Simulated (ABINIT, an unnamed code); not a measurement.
# A GW chain in ABINIT: SrCl2 (Fm-3m), part 3 of 3

How does a plane-wave GW calculation on SrCl2 (Fm-3m) run from the first input to the gap?

ABINIT 10.8.3.22 (patched build); PBE and many-body steps on it, plane waves. Known limits of the many-body steps: not at the basis limit; no spin-orbit coupling; coarse k mesh.

So far. Step 4 (Empty states on the mesh, 2×2×2 mesh, 57 bands): On this mesh the gap is 5.343 eV. Step 5 (Screening, 2×2×2 mesh, 53 bands, screening to 98 eV): Local fields lower ε∞ by 15 %. On a Γ-centred mesh this coarse the value itself is usually too large, while a short band sum pulls it down.

## Step 6: Self-energy, 2×2×2 mesh, 53 bands, screening to 98 eV

The self-energy is evaluated for the states that the input lists, and the levels follow from it, in one-shot runs by the linearised quasiparticle equation.

This step: G0W0 on PBE, plane waves, norm-conserving pseudopotentials.

run.abi

```
acell 3*1.0 Angstrom
rprim 
  -0.000000000000 3.488350000000 3.488350000000
  3.488350000000 -0.000000000000 3.488350000000
  3.488350000000 3.488350000000 -0.000000000000
ntypat 2
znucl 38 17
natom 3
typat 1 2 2
xred 
  0.000000000000 0.000000000000 0.000000000000
  0.250000000000 0.250000000000 0.250000000000
  0.750000000000 0.750000000000 0.750000000000
pp_dirpath "pseudos"
pseudos "Sr.upf, Cl.upf"
ecut 28
ngkpt 2 2 2
nshiftk 1
shiftk 0 0 0
kptopt 1
chksymbreak 0
istwfk *1
occopt 1
irdwfk 1
optdriver 4
nband 53
gwcalctyp 0
ecutsigx 28
symsigma 1
nkptgw 2
kptgw 
  0.5000000000 0.5000000000 0.0000000000
  0.0000000000 0.0000000000 0.0000000000
bdgw 
  10 14
  10 15
ecuteps 3.6
irdscr 1
ppmodel 1
indata_prefix "in"
outdata_prefix "out"
tmpdata_prefix "tmp"
```

On the command line:

```sh
$ abinit run.abi > log
```

Numbers of over 12 decimals in the logs are rounded to 6 here.

Output:

```text
.Version 10.8.3.22 of ABINIT. v10.8.2 released Aug 2026.

 Symmetries : space group Fm -3 m (#225); Bravais cF (face-center cubic)
[... echo of the input left out ...]
== DATASET  1 ==================================================================
-   mpi_nproc: 1, omp_nthreads: -1 (-1 if OMP is not activated)

--- !DatasetInfo
iteration_state: {dtset: 1, }
dimensions: {natom: 3, nkpt: 3, mband: 53, nsppol: 1, nspinor: 1, nspden: 1, mpw: 4088, }
cutoff_energies: {ecut:  28.0, pawecutdg:  -1.0, }
electrons: {nelect:   2.40000000E+01, charge:   0.00000000E+00, occopt:   1.00000000E+00, tsmear:   1.00000000E-02, }

 SIGMA: Calculation of the GW corrections

 Based on a program developped by R.W. Godby, V. Olevano, G. Onida, and L. Reining.
 Incorporated in ABINIT by V. Olevano, G.-M. Rignanese, and M. Torrent.
.Using double precision arithmetic ; gwpc =  8

[... cell and pseudopotentials left out ...]
--------------------------------------------------------------------------------

 ==== K-mesh for the wavefunctions ====
 Number of points in the irreducible wedge :     3
[... list of points left out ...]
 Together with 48 symmetry operations and time-reversal symmetry
 yields     8 points in the full Brillouin Zone.

 ==== Q-mesh for screening function ====
 Number of points in the irreducible wedge :     3
[... list of points left out ...]
 Together with 48 symmetry operations and time-reversal symmetry
 yields     8 points in the full Brillouin Zone.

 vcoul_init : cutoff-mode = AUXILIARY_FUNCTION
 q-points for optical limit:   1
     1)      0.000010    0.000020    0.000030
 setmesh: FFT mesh size selected  =    45x   45x   45
          total number of points  =        91125

 Number of electrons calculated from density =   24.0000; Expected =   24.0000
 average of density, n =  0.041891
 r_s =    1.7862
 omega_plasma =   19.7432 [eV]

 === KS Band Gaps ===
  >>>> For spin  1
   Minimum direct gap =   5.5119 [eV], located at k-point      :   0.5000  0.5000  0.0000
   Fundamental gap    =   5.3429 [eV], Top of valence bands at :   0.5000  0.5000  0.0000
                                       Bottom of conduction at :   0.0000  0.0000  0.0000
 SIGMA fundamental parameters:
 PLASMON POLE MODEL  1
 number of plane-waves for SigmaX                 4015
 number of plane-waves for SigmaC and W            169
 number of plane-waves for wavefunctions          4015
 number of bands                                    53
 number of independent spin polarizations            1
 number of spinorial components                      1
 number of k-points in IBZ                           3
 number of q-points in IBZ                           3
 number of symmetry operations                      48
 number of k-points in BZ                            8
 number of q-points in BZ                            8
 number of frequencies for dSigma/dE                 9
 frequency step for dSigma/dE [eV]                0.25
 number of omega for Sigma on real axis              0
 max omega for Sigma on real axis  [eV]           0.00
 zcut for avoiding poles [eV]                     0.10

 EPSILON^-1 parameters (SCR file):
 dimension of the eps^-1 matrix on file            169
 dimension of the eps^-1 matrix used               169
 number of plane-waves for wavefunctions          4015
 number of bands                                    53
 number of q-points in IBZ                           3
 number of frequencies                               2
 number of real frequencies                          1
 number of imag frequencies                          1

 matrix elements of self-energy operator (all in [eV])

 Perturbative Calculation

--- !SelfEnergy_ee
iteration_state: {dtset: 1, }
kpoint     : [   0.500,    0.500,    0.000, ]
spin       : 1
KS_gap     :    5.512
QP_gap     :    7.841
Delta_QP_KS:    2.330
data: !SigmaeeData |
     Band     E0 <VxcDFT>   SigX SigC(E0)      Z dSigC/dE  Sig(E)    E-E0       E
       10   1.271 -14.390 -18.136   2.645   0.815  -0.227 -15.287  -0.897   0.374
       11   1.271 -14.390 -18.136   2.645   0.815  -0.227 -15.287  -0.897   0.374
       12   1.668 -14.805 -18.519   2.663   0.815  -0.227 -15.662  -0.857   0.811
       13   7.179  -8.452  -4.054  -2.698   0.866  -0.155  -6.980   1.473   8.652
       14   8.722 -11.003  -5.545  -2.875   0.858  -0.165  -8.786   2.217  10.938

--- !SelfEnergy_ee
iteration_state: {dtset: 1, }
kpoint     : [   0.000,    0.000,    0.000, ]
spin       : 1
KS_gap     :    5.677
QP_gap     :    7.654
Delta_QP_KS:    1.977
data: !SigmaeeData |
     Band     E0 <VxcDFT>   SigX SigC(E0)      Z dSigC/dE  Sig(E)    E-E0       E
       10   1.333 -14.472 -18.305   2.692   0.815  -0.227 -15.402  -0.930   0.404
       11   1.333 -14.472 -18.305   2.692   0.815  -0.227 -15.402  -0.930   0.404
       12   1.333 -14.472 -18.305   2.692   0.815  -0.227 -15.402  -0.930   0.404
       13   7.010  -7.720  -3.616  -2.894   0.866  -0.155  -6.672   1.048   8.058
       14   7.776  -9.730  -4.691  -2.788   0.862  -0.160  -7.789   1.941   9.717
       15   7.776  -9.730  -4.691  -2.788   0.862  -0.160  -7.789   1.941   9.717

== END DATASET(S) ==============================================================
================================================================================

 -outvars: echo values of variables after computation  --------
           etotal      0.0000000000E+00
            nband          53
             nkpt           3
          spgroup         225
 [... the other variables as echoed above ...]

 Calculation completed.
```

Hardware: 1 MPI rank of Arm Neoverse V2, shared host.

Numbers from this step:

- G0W0 gap on the points computed: 7.247 eV
- starting gap on the mesh: 5.343 eV
- k of the valence top: 0.5, 0.5, 0
- k of the conduction bottom: 0, 0, 0
- Z at the valence top: 0.815
- Z at the conduction bottom: 0.866
- least direct G0W0 gap on the computed points: 7.654 eV

The gap on the mesh goes from 5.34 eV to 7.25 eV, a correction of +1.90 eV.

Limits: finite bands, cutoff and mesh; no spin-orbit coupling; coarse k mesh. v1 is the top filled band, c1 the lowest empty one. Levels before and after the correction, in eV, zero at the valence-band top of each column:

```
           conduction bottom  valence top
Kohn-Sham               5.34         0.00
     G0W0               7.25         0.00
```

```
                       level  energy (eV)
Kohn-Sham  (0.5 0.5 0) v3-v2       -0.396
Kohn-Sham     (0.5 0.5 0) v1        0.000
Kohn-Sham     (0.5 0.5 0) c1        5.512
Kohn-Sham     (0.5 0.5 0) c2        7.054
Kohn-Sham            Γ v3-v1       -0.334
Kohn-Sham               Γ c1        5.343
Kohn-Sham            Γ c2-c3        6.108
     G0W0  (0.5 0.5 0) v3-v2       -0.437
     G0W0     (0.5 0.5 0) v1        0.000
     G0W0     (0.5 0.5 0) c1        7.841
     G0W0     (0.5 0.5 0) c2       10.127
     G0W0            Γ v3-v1       -0.407
     G0W0               Γ c1        7.247
     G0W0            Γ c2-c3        8.906
```

## Step 8: Outcome

| Quantity | Value |
| --- | --- |
| PBE gap | 5.34 eV, indirect |
| G0W0 gap on the mesh | 7.25 eV |
| GW settings | 2×2×2 mesh, 53 bands, screening to 98 eV, Godby-Needs plasmon pole |
| known limits | not at the basis limit; no spin-orbit coupling; coarse k mesh |

What this shows: G0W0 moves the gap on the mesh from 5.34 eV to 7.25 eV (+1.90 eV), with Z of 0.81 and 0.87 at the edges. Local fields lower the RPA ε∞ on this mesh from 3.37 to 2.86; a Γ-centred mesh this coarse tends to raise both, most where the direct gap is narrow, while a short band sum lowers them. Only 2 of the mesh's irreducible points were corrected, so a valley elsewhere could overtake. The dearest step here is «bands along the symmetry lines». Bands and cutoff are finite, so the gap is not at the basis limit. The miss can reach some tenths of an eV and take either sign; the mesh is an error of its own. In the G0W0 run levels were corrected at 2 k points alone, so a gap called «on the mesh» is the least over those, and an edge elsewhere would be missed. The 2×2×2 mesh is coarse for this cell, which bears on the long-range parts of exchange and screening. The many-body steps are scalar-relativistic: spin-orbit coupling is not in them.

[Paths, hosts, dates, memory and timing lines, banners, echoed tables and standing remarks are left out of the program output.]

[Logs are printed without paths, hosts, clocks, repeated set-up lines and the standing remarks that a program may print on its own settings, such as how far it seeks lower states.]

[Runs of the session that timed out or met a known fault of the program may be left out.]

[Hosts, paths, dates, database ids (printed as entryN), source tags and the programs' standing remarks are cut or masked in the printed files.]

[G0W0 gaps are taken among the corrected bands and points alone; a level outside them can change the order at an edge.]

[Where the unnamed code stands beside ABINIT at settings called matched, ABINIT's density can come from a denser mesh and the files from another edition; pairs whose starting gaps differed by over 0.03 eV were left out, so agreement reads better than it is.]
